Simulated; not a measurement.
# CdBrCl (model structure): convergence and level of theory in optics, part 2 of 2

Aim: to see which settings the spectrum of CdBrCl (model structure) depends on, and what each costs. The structure is a model built here, which may or may not match a known phase.

DFT, PBE, plane-wave PAW, default files, scalar-relativistic, independent-particle optical response without local fields.

So far. Step 4 (Uniaxial strain, x -2.0 %): The static polarisability goes from 1.27 to 1.26 Å, the least direct gap goes from 3.09 to 3.22 eV, the onset goes from 3.37 to 3.40 eV and the strongest peak stays at 7.56 eV, at about the same cost. Step 5 (Spin-orbit coupling): The static polarisability goes from 1.27 to 1.28 Å, the least direct gap goes from 3.09 to 3.04 eV, the onset goes from 3.37 to 3.33 eV and the strongest peak goes from 7.56 to 7.51 eV, at 9.8 times the base run's time.

## (7) Functional PBEsol

The cell stays as it is, so only the potential changes with the functional.

This step: DFT, PBEsol, plane-wave PAW, default files, scalar-relativistic, independent-particle optical response without local fields.

input.yaml

```yaml
crystal:
  lattice:
    - [4.2083203209, -0.0005963289, 0.0]
    - [0.0061053958, 4.0908342527, 0.0]
    - [0.0, 0.0, 29.7041433224]
  atoms:
    - { symbol: Cd, position: [0.005468378, 0.5045095764, 0.3153114994] }
    - { symbol: Br, position: [0.5054306789, 0.5038175196, 0.3691364087] }
    - { symbol: Cl, position: [0.0052748631, 0.0044258139, 0.2660431763] }
  periodic: [true, true, false]
kpoints:
  mp_grid: { grid: [6, 7, 1] }
scf:
  occupations: { method: fixed }
hamiltonian:
  xc: pbesol
  pseudopotentials: { kind: paw }
output:
  optics:
    e_range: [0, 15]
    de: 0.05
    sigma: 0.15
    nscf_kmesh: { grid: [12, 12, 1] }
    bands: { spectra_wanted_up_to: 15 }
```

Launch:

```console
> dft run input.yaml --threads 4 --pin off --max-ram 8192MiB --backend cpu --events-out ev --progress --plain --runs-dir out
```

Numbers of over 12 decimals in the logs are rounded to 6 here.

What it wrote:

```text
[...]
Crystal: 3 atoms, lattice volume = 511.373 Å³
Basis set: ecut = 420 eV, 9957 PW (Γ)
Bands: 21, of which v1, the nominal top of the filled ones, is band 17 counted from 1 (16 counted from 0)
[...]
k-points: 22 of 42 (time reversal used)
[...]
SCF 1 converged in 11 iterations: F = -11983.988648 eV  dr2 = 3.00e-12
[...]
SCF converged after 11 iterations
Free energy (F): -11983.988648 eV
[...]
Fermi energy:    -7.258813 eV
[...]
(head of the table of spectra)
# eps_inf(xx yy zz) = 1.550434 1.491876 1.500605
# eps_inf_bands = all
# eps_inf_summed_bands(xx yy zz) = 1.531206 1.472461 1.481438
# eps_inf_completed(xx yy zz) = 1.550434 1.491876 1.500605
# k_sum = mesh_cells
# eps2_relative_error = 0.0089
# eps_inf_relative_error = 0.0052
# f_sum_n_eff(xx yy zz) = 16.660934 16.591980 16.702484 of n_electrons = 34.000000
# f_sum_n_eff_momentum_only(xx yy zz) = 16.486611 16.834452 16.713911
# n_bands = 86
# n_bands_set_by = photon_energy
# valid_up_to_ev = 20.678907
# evaluated_top_ev = 123.950000
# all_electron_strengths = true
# band_completion = completed
# lanczos_steps = 6
# wanted_up_to_ev = 15.000000
# change_inside_cells = 0.0003 (estimated)
```

Run time: 2 min. Hardware: 4 threads of Intel Xeon Platinum 8375C at 2.90GHz (Ice Lake), shared host; peak memory 2.9 GiB.

Numbers from this step:

```
static polarisability along x                         : 1.301 Å
onset (0.5 % absorbance, or the direct gap if higher) : 3.307 eV
strongest absorbance peak                             : 7.523 eV
peak absorbance                                       : 10.75 %
least direct gap on the mesh                          : 3.024 eV
bands summed                                          : 86
spectra valid up to                                   : 20.68 eV
program's estimate of the k-sum error in Im epsilon   : 0.89 %
electrons in the f-sum                                : 16.66
```

The absorbance of the free sheet, E ∥ x has structure finer than the step of the table below, so its rows give means over 0.5 eV, whole bins alone (the curve runs from 0 to 15 eV). Peaks (eV: height): base run 4.80: 7.20, 7.55: 10.9, 8.35: 9.52, 9.35: 9.28, 10.20: 10.2, 11.90: 7.14; functional PBEsol 4.75: 7.32, 7.50: 10.7, 8.35: 9.52, 9.25: 9.26, 10.15: 10.5.

The runs together, line E ∥ x. Table of absorbance of the free sheet, E ∥ x by photon energy; means over each step:

| photon energy (eV) | base run (%) | functional PBEsol (%) |
| --- | --- | --- |
| 2.5 | 0 | 0 |
| 3.0 | 0.00553 | 0.0220 |
| 3.5 | 1.41 | 1.70 |
| 4.0 | 2.65 | 2.74 |
| 4.5 | 4.69 | 5.15 |
| 5.0 | 5.50 | 5.11 |
| 5.5 | 3.21 | 3.21 |
| 6.0 | 3.87 | 3.83 |
| 6.5 | 2.97 | 3.05 |
| 7.0 | 4.83 | 5.52 |
| 7.5 | 9.89 | 10.1 |
| 8.0 | 7.39 | 7.42 |
| 8.5 | 7.61 | 7.46 |
| 9.0 | 6.28 | 6.68 |
| 9.5 | 7.41 | 6.73 |
| 10.0 | 8.93 | 9.59 |
| 10.5 | 8.99 | 8.56 |
| 11.0 | 7.50 | 7.22 |
| 11.5 | 6.08 | 6.28 |
| 12.0 | 6.70 | 6.37 |
| 12.5 | 5.04 | 5.06 |
| 13.0 | 4.87 | 4.98 |
| 13.5 | 5.05 | 4.89 |
| 14.0 | 4.36 | 4.29 |
| 14.5 | 4.43 | 4.35 |

The static polarisability goes from 1.27 to 1.30 Å, the least direct gap goes from 3.09 to 3.02 eV, the onset goes from 3.37 to 3.31 eV and the strongest peak goes from 7.56 to 7.52 eV, at about the same cost.

## (8) Functional LDA

The geometry of step 3 again, with the functional changed.

This step: DFT, LDA, plane-wave PAW, default files, scalar-relativistic, independent-particle optical response without local fields.

input.yaml, as its differences from that of step 7:

```diff
@@ -15,3 +15,3 @@
 hamiltonian:
-  xc: pbesol
+  xc: lda
   pseudopotentials: { kind: paw }
```

Total energies of two functionals don't compare.

What it wrote:

```text
[...]
Crystal: 3 atoms, lattice volume = 511.373 Å³
Basis set: ecut = 420 eV, 9957 PW (Γ)
Bands: 21, of which v1, the nominal top of the filled ones, is band 17 counted from 1 (16 counted from 0)
[...]
k-points: 22 of 42 (time reversal used)
[...]
SCF 1 converged in 11 iterations: F = -11858.117681 eV  dr2 = 6.53e-13
[...]
SCF converged after 11 iterations
Free energy (F): -11858.117681 eV
[...]
Fermi energy:    -7.426777 eV
[...]
(head of the table of spectra)
# eps_inf(xx yy zz) = 1.575201 1.513635 1.517679
# eps_inf_bands = all
# eps_inf_summed_bands(xx yy zz) = 1.556069 1.494274 1.498590
# eps_inf_completed(xx yy zz) = 1.575201 1.513635 1.517679
# k_sum = mesh_cells
# eps2_relative_error = 0.0092
# eps_inf_relative_error = 0.0052
# f_sum_n_eff(xx yy zz) = 16.695764 16.620053 16.735303 of n_electrons = 34.000000
# f_sum_n_eff_momentum_only(xx yy zz) = 16.537159 16.886699 16.772045
# n_bands = 86
# n_bands_set_by = photon_energy
# valid_up_to_ev = 20.823395
# evaluated_top_ev = 123.850000
# all_electron_strengths = true
# band_completion = completed
# lanczos_steps = 6
# wanted_up_to_ev = 15.000000
# change_inside_cells = 0.0003 (estimated)
```

Elapsed: 2 min, on 4 threads; peak memory 2.9 GiB.

Numbers from this step:

| Item | Value |
| --- | --- |
| static polarisability along x | 1.360 Å |
| onset (0.5 % absorbance, or the direct gap if higher) | 3.143 eV |
| strongest absorbance peak | 9.883 eV |
| peak absorbance | 11.05 % |
| least direct gap on the mesh | 2.856 eV |
| spectra valid up to | 20.82 eV |
| program's estimate of the k-sum error in Im epsilon | 0.92 % |
| electrons in the f-sum | 16.70 |

The absorbance of the free sheet, E ∥ x has structure finer than the step of the table below, so its rows give means over 0.25 eV, whole bins alone (the curve runs from 0 to 15 eV). Peaks (eV: height): base run 4.800: 7.20, 7.550: 10.9, 8.350: 9.52, 9.350: 9.28, 10.200: 10.2, 11.900: 7.14; functional LDA 4.600: 7.32, 7.400: 10.6, 8.150: 8.71, 9.150: 9.42, 9.900: 11.0.

The runs together, line E ∥ x. Absorbance of the free sheet, E ∥ x against photon energy; means over each step:

| photon energy (eV) | base run (%) | functional LDA (%) |
| --- | --- | --- |
| 2.75 | 0 | 3.1e-4 |
| 3.00 | 5.2e-4 | 0.0980 |
| 3.25 | 0.141 | 1.34 |
| 3.50 | 1.51 | 2.35 |
| 3.75 | 2.42 | 2.51 |
| 4.00 | 2.60 | 3.00 |
| 4.25 | 3.22 | 4.14 |
| 4.50 | 4.52 | 6.25 |
| 4.75 | 6.63 | 6.07 |
| 5.00 | 5.49 | 3.91 |
| 5.25 | 3.69 | 3.11 |
| 5.50 | 3.08 | 3.29 |
| 5.75 | 3.49 | 3.77 |
| 6.00 | 3.99 | 3.70 |
| 6.25 | 3.56 | 3.56 |
| 6.50 | 2.87 | 3.09 |
| 6.75 | 2.90 | 4.59 |
| 7.00 | 4.82 | 7.04 |
| 7.25 | 7.47 | 9.90 |
| 7.50 | 10.4 | 10.3 |
| 7.75 | 9.82 | 7.68 |
| 8.00 | 6.60 | 7.49 |
| 8.25 | 8.11 | 8.48 |
| 8.50 | 7.96 | 6.47 |
| 8.75 | 5.15 | 4.70 |
| 9.00 | 6.19 | 7.44 |
| 9.25 | 8.44 | 8.34 |
| 9.50 | 7.50 | 5.78 |
| 9.75 | 6.31 | 9.33 |
| 10.00 | 9.30 | 10.5 |
| 10.25 | 10.00 | 9.19 |
| 10.50 | 8.86 | 7.73 |
| 10.75 | 8.16 | 7.20 |
| 11.00 | 7.61 | 6.62 |
| 11.25 | 6.47 | 6.04 |
| 11.50 | 5.92 | 6.24 |
| 11.75 | 6.64 | 6.73 |
| 12.00 | 6.87 | 5.66 |
| 12.25 | 5.78 | 5.15 |
| 12.50 | 4.87 | 4.91 |
| 12.75 | 4.81 | 4.59 |
| 13.00 | 4.79 | 5.06 |
| 13.25 | 5.37 | 5.03 |
| 13.50 | 5.19 | 4.49 |
| 13.75 | 4.25 | 3.94 |
| 14.00 | 4.37 | 4.14 |
| 14.25 | 4.42 | 4.15 |
| 14.50 | 4.44 | 4.12 |
| 14.75 | 4.48 | 4.52 |

The static polarisability goes from 1.27 to 1.36 Å, the least direct gap goes from 3.09 to 2.86 eV, the onset goes from 3.37 to 3.14 eV and the strongest peak, at 7.56 eV before, now lies at 9.88 eV (another peak of like height takes the lead), at about the same cost.

## (9) Runs side by side

Missteps, static runs and runs along another axis are left out of this table.

Times are for 4 threads of Intel Xeon Platinum 8375C at 2.90GHz (Ice Lake), shared host. Results by setting:

| no. | run | strongest absorbance peak (eV) | static polarisability along x (Å) | least direct gap on the mesh (eV) | onset (0.5 % absorbance, or the direct gap if higher) (eV) | time | memory (GiB) |
| --- | --- | --- | --- | --- | --- | --- | --- |
| 1 | spectrum | 7.561 | 1.274 | 3.085 | 3.369 | 2.1 min | 2.9 |
| 2 | uniaxial strain, x -2.0 % | 7.555 | 1.264 | 3.220 | 3.401 | 2 min | 2.9 |
| 3 | spin-orbit coupling | 7.515 | 1.280 | 3.045 | 3.326 | 20 min | 7.0 |
| 4 | functional PBEsol | 7.523 | 1.301 | 3.024 | 3.307 | 2 min | 2.9 |
| 5 | functional LDA | 9.883 | 1.360 | 2.856 | 3.143 | 2 min | 2.9 |

## (10) What came out

* static polarisability along x: 1.27 Å
* onset (0.5 % absorbance, or the direct gap if higher): 3.37 eV
* strongest absorbance peak: 7.56 eV
* peak absorbance: 10.9 %

The static polarisability, missteps apart, moves most in “functional LDA” (+7 %) and “functional PBEsol” (+2 %). It changes by under 1 % in “uniaxial strain, x -2.0 %” and “spin-orbit coupling”. In the base run the highest peak of the absorbance is 10.9 % of normally incident light, at 7.56 eV (E ∥ x, up to 15 eV). Excitons and phonon-assisted transitions are missing, and so are local fields; PBE gaps are as a rule too small, which pulls the onset down and the polarisability up. In the base run ε includes the program's bounded estimate of what the bands above those summed add. In the base run the cell is 29.7 Å high, and the in-plane polarisability is (ε − 1) times that height over 4π; a run in another cell uses its own height.

[Logs are printed without paths, hosts, clocks, repeated set-up lines and the standing remarks that a program may print on its own settings, such as how far it seeks lower states.]

[Hosts, paths, dates, database ids (printed as entryN), source tags and the programs' standing remarks are cut or masked in the printed files.]
